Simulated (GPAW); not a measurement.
# Cost against accuracy in the optics of BaO

How far do the settings move the optical read-outs of BaO? The cell comes from an older database entry, whose edges can differ from later determinations, mostly by under a per cent.

Program: GPAW 26.7.0. Level of theory: DFT, PBE, plane-wave PAW (GPAW data sets), scalar-relativistic, RPA, optical limit. Results are calculated unless marked as measured.

This is a report of a sequence of runs, with most program output left out.

The database entry behind the starting cell differs from later determinations by our own check (about 0.7 % short), so it need not match the best structure at ambient conditions.

**1. Starting point**

The structure is cubic, space group Fm-3m (No. 225). Conventional cell: a = 5.500 Å, b = 5.500 Å, c = 5.500 Å, α = 90.00°, β = 90.00°, γ = 90.00°. Nearest to Ba lie 6 O at 2.75 Å. O has 6 Ba at 2.75 Å nearest. Farther neighbours and most contacts between anions are not listed.

As a file:

```cif
data_structure
_symmetry_space_group_name_H-M 'Fm-3m'
_symmetry_Int_Tables_number 225
_cell_length_a 5.5000
_cell_length_b 5.5000
_cell_length_c 5.5000
_cell_angle_alpha 90.000
_cell_angle_beta 90.000
_cell_angle_gamma 90.000
_cell_volume 166.38
loop_
_atom_site_label
_atom_site_type_symbol
_atom_site_symmetry_multiplicity
_atom_site_Wyckoff_symbol
_atom_site_fract_x
_atom_site_fract_y
_atom_site_fract_z
_atom_site_occupancy
Ba1 Ba 4 a 0.00000 0.00000 0.00000 1
O1 O 4 b 0.50000 0.00000 0.00000 1
```

**2. Bands for the response**

At the fixed density, many empty bands are solved on the mesh of the response, since the spectrum sums over them.

This step: DFT, PBE, plane-wave PAW (GPAW data sets), scalar-relativistic, bands at fixed density (GPAW 26.7.0).

Contents of nscf.py:

```python
from ase.dft.bandgap import bandgap
from gpaw import GPAW, FermiDirac

calc = GPAW('gs.gpw').fixed_density(kpts={'size': (11, 11, 11), 'gamma': True}, nbands=46, convergence={'bands': 40},
                                    occupations=FermiDirac(0.001), txt='nscf.txt')
print('gap (eV)', bandgap(calc, output=None)[0])
print('direct gap (eV)', bandgap(calc, direct=True, output=None)[0])
print('top band over the Fermi level (eV)', min(calc.get_eigenvalues(kpt=k)[39] for k in range(len(calc.get_ibz_k_points()))) - calc.get_fermi_level())
calc.write('full.gpw', mode='all')
```

On the command line:

```bash
$ OMP_NUM_THREADS=1 python nscf.py
```

Elapsed: 80 s, on 1 thread of Arm Neoverse V1, shared host; peak memory 0.19 GiB.

Numbers from this step:

| Property | Result |
| --- | --- |
| gap on the k-mesh | 1.979 eV |
| direct gap on the mesh | 2.067 eV |

**3. Dielectric function, RPA**

Transitions between filled and empty bands, summed over the zone, give the optical response, so mesh, band count and broadening shape it.

The induced potential is part of this response.

This step: DFT, PBE, plane-wave PAW (GPAW data sets), scalar-relativistic, RPA, optical limit (GPAW 26.7.0).

Contents of df.py:

```python
from gpaw.response.df import DielectricFunction

df = DielectricFunction('full.gpw', frequencies={'type': 'nonlinear', 'domega0': 0.03, 'omega2': 8},
                        ecut=50,
                        eta=0.15,
                        nbands=40,
                        txt='df.txt')
for direction in ['x']:
    df.get_dielectric_function(xc='RPA', direction=direction, filename=f'df_{direction}.csv')
```

On the command line:

```bash
$ OMP_NUM_THREADS=1 python df.py
```

Run time: 11 s. Hardware: 1 thread; peak memory 0.24 GiB.

Numbers from this step:

```
electronic dielectric constant ε∞, mean over x, y and z (by symmetry where fewer were run) : 4.091
main peak of Im epsilon, first axis                                                        : 7.608 eV
centre of weight of the strongest loss peak in the window                                  : 10.90 eV
```

Values under the direct gap are tails of Lorentzian lines. Im ε, E ∥ x against photon energy; read off at these points:

```
photon energy (eV)  Im ε, E ∥ x
              0.00            0
              0.50       0.0132
              1.00       0.0300
              1.50       0.0605
              2.00        0.200
              2.50        0.779
              3.00        0.862
              3.50        0.806
              4.00         1.21
              4.50         1.64
              5.00         1.82
              5.50         2.13
              6.00         3.12
              6.50         4.45
              6.66         4.85
              7.00         4.23
              7.50         5.53
              7.61         5.80
              8.00         5.20
              8.50         4.22
              9.00         3.47
              9.50         2.87
             10.00         2.14
             10.50         1.38
             11.00        0.971
             11.50        0.659
             12.00        0.976
             12.50         1.27
             13.00         1.23
             13.17         1.52
             13.50         1.23
```

The most distinct maxima of the Im ε, E ∥ x lie at 6.66, 7.61 and 13.17 eV, the highest at 7.61 eV. 

**4. Scissors of 0.4 eV**

The gap is opened by hand; the transitions move up and the static response falls.

Edit df.py of step 3 so:

```diff
@@ -6,2 +6,3 @@
                         nbands=40,
+                        eshift=0.4,
                         txt='df.txt')
```

On the command line:

```bash
$ OMP_NUM_THREADS=1 python df.py
```

Wall time 11 s (1 thread); peak memory 0.24 GiB.

Numbers from this step:

| Quantity | Value |
| --- | --- |
| electronic dielectric constant ε∞, mean over x, y and z (by symmetry where fewer were run) | 3.932 |
| main peak of Im epsilon, first axis | 8.003 eV |

The runs together. The Im ε by photon energy; read off at these points:

```
photon energy (eV)  base run  scissors of 0.4 eV
              0.00         0                   0
              0.50    0.0132             0.00996
              1.00    0.0300              0.0217
              1.50    0.0605              0.0389
              2.00     0.200              0.0748
              2.50     0.779               0.302
              3.00     0.862               0.895
              3.50     0.806               0.949
              4.00      1.21               0.797
              4.50      1.64                1.09
              5.00      1.82                1.78
              5.50      2.13                2.10
              6.00      3.12                2.34
              6.50      4.45                3.25
              6.66      4.85                3.97
              7.00      4.23                4.76
              7.50      5.53                4.43
              7.61      5.80                4.60
              8.00      5.20                5.78
              8.50      4.22                4.45
              9.00      3.47                3.96
              9.50      2.87                3.54
             10.00      2.14                2.63
             10.50      1.38                1.83
             11.00     0.971                1.22
             11.50     0.659               0.897
             12.00     0.976               0.661
             12.50      1.27                1.16
             13.00      1.23                1.13
             13.17      1.52               0.966
             13.50      1.23                1.48
```

ε∞ goes from 4.09 to 3.93 and the main peak goes from 7.61 to 8.00 eV, at about the same cost with the bands' step included (this step alone took 11 s, against 11 s).

**5. Scissors of 0.8 eV**

Edit df.py of step 4 so:

```diff
@@ -6,3 +6,3 @@
                         nbands=40,
-                        eshift=0.4,
+                        eshift=0.8,
                         txt='df.txt')
```

On the command line:

```bash
$ OMP_NUM_THREADS=1 python df.py
```

Elapsed: 11 s, on 1 thread; peak memory 0.24 GiB.

Numbers from this step:

```
electronic dielectric constant ε∞, mean over x, y and z (by symmetry where fewer were run) : 3.792
main peak of Im epsilon, first axis                                                        : 8.402 eV
```

The runs together. The Im ε by photon energy; read off at these points:

```
photon energy (eV)  base run  scissors of 0.8 eV
              0.00         0                   0
              0.50    0.0132             0.00783
              1.00    0.0300              0.0167
              1.50    0.0605              0.0282
              2.00     0.200              0.0467
              2.50     0.779              0.0918
              3.00     0.862               0.383
              3.50     0.806               0.810
              4.00      1.21               0.938
              4.50      1.64               0.884
              5.00      1.82                1.01
              5.50      2.13                1.70
              6.00      3.12                2.30
              6.50      4.45                2.55
              6.66      4.85                3.18
              7.00      4.23                3.71
              7.50      5.53                4.78
              7.61      5.80                4.24
              8.00      5.20                4.59
              8.39      4.26                5.82
              8.50      4.22                5.68
              9.00      3.47                3.88
              9.50      2.87                3.76
             10.00      2.14                3.43
             10.50      1.38                2.50
             11.00     0.971                1.67
             11.50     0.659                1.07
             12.00     0.976               0.799
             12.50      1.27               0.701
             13.00      1.23                1.31
             13.17      1.52                1.36
             13.50      1.23                1.01
```

ε∞ goes from 4.09 to 3.79 and the main peak goes from 7.61 to 8.40 eV, at about the same cost with the bands' step included (this step alone took 11 s, against 11 s).

The most distinct maxima of the Im ε (base run) lie at 6.66, 7.61 and 13.17 eV, the highest at 7.61 eV. 

**6. Scissors of 1.2 eV**

A scissors shift moves all empty bands up rigidly, as a cheap stand-in for the quasiparticle correction.

Edit df.py of step 5 so:

```diff
@@ -6,3 +6,3 @@
                         nbands=40,
-                        eshift=0.8,
+                        eshift=1.2,
                         txt='df.txt')
```

On the command line:

```bash
$ OMP_NUM_THREADS=1 python df.py
```

Elapsed: 11 s, on 1 thread; peak memory 0.24 GiB.

Numbers from this step:

- electronic dielectric constant ε∞, mean over x, y and z (by symmetry where fewer were run): 3.669
- main peak of Im epsilon, first axis: 8.805 eV

The runs together. Table of Im ε by photon energy; read off at these points:

```
photon energy (eV)  base run  scissors of 1.2 eV
             0.000         0                   0
             0.250   0.00642             0.00313
             0.500    0.0132             0.00633
             0.750    0.0208             0.00969
             1.000    0.0300              0.0133
             1.250    0.0422              0.0173
             1.500    0.0605              0.0218
             1.750    0.0950              0.0272
             2.000     0.200              0.0337
             2.250     0.397              0.0423
             2.500     0.779              0.0544
             2.750     0.716              0.0739
             3.000     0.862               0.115
             3.250     0.916               0.253
             3.500     0.806               0.438
             3.750     0.962               0.860
             4.000      1.21               0.677
             4.250      1.01               0.917
             4.500      1.64               0.925
             4.750      1.63               0.798
             5.000      1.82                1.08
             5.250      2.29                1.16
             5.500      2.13                1.07
             5.750      2.71                1.75
             6.000      3.12                1.60
             6.250      3.93                1.96
             6.500      4.45                2.22
             6.656      4.86                2.10
             6.750      4.53                2.23
             7.000      4.23                2.93
             7.250      4.61                3.15
             7.500      5.53                4.13
             7.612      5.80                4.35
             7.750      5.62                4.61
             8.000      5.20                4.31
             8.250      3.82                4.33
             8.454      4.32                4.63
             8.500      4.22                4.69
             8.750      3.66                5.71
             8.831      3.50                5.78
             9.000      3.47                5.66
             9.250      3.34                4.84
             9.500      2.87                3.95
             9.750      2.46                4.11
            10.000      2.14                3.57
            10.250      1.61                3.53
            10.500      1.38                3.26
            10.750      1.02                2.75
            11.000     0.971                2.45
            11.250     0.751                1.98
            11.500     0.659                1.57
            11.750     0.729                1.31
            12.000     0.976                1.01
            12.250      1.35               0.943
            12.500      1.27               0.725
            12.750     0.970               0.655
            13.000      1.23               0.766
            13.169      1.53               0.931
            13.250      1.43                1.07
            13.500      1.23                1.37
            13.750      1.18                1.21
```

ε∞ goes from 4.09 to 3.67 and the main peak goes from 7.61 to 8.80 eV, at about the same cost with the bands' step included (this step alone took 11 s, against 11 s).

The most distinct maxima of the Im ε (base run) lie at 6.66, 7.61 and 13.17 eV, the highest at 7.61 eV. 

**7. Scissors of 1.6 eV**

Edit df.py of step 6 so:

```diff
@@ -6,3 +6,3 @@
                         nbands=40,
-                        eshift=1.2,
+                        eshift=1.6,
                         txt='df.txt')
```

On the command line:

```bash
$ OMP_NUM_THREADS=1 python df.py
```

Wall time 11 s (1 thread); peak memory 0.24 GiB.

This step gave:

| Property | Result |
| --- | --- |
| electronic dielectric constant ε∞, mean over x, y and z (by symmetry where fewer were run) | 3.558 |
| main peak of Im epsilon, first axis | 9.209 eV |

[end of part 1 of 2]

[Machine, clock and banner lines and Python warnings are left out of the logs.]

[Logs are printed without paths, hosts, clocks, repeated set-up lines and the standing remarks that a program may print on its own settings, such as how far it seeks lower states.]

[Hosts, paths, dates, database ids (printed as entryN), source tags and the programs' standing remarks are cut or masked in the printed files.]
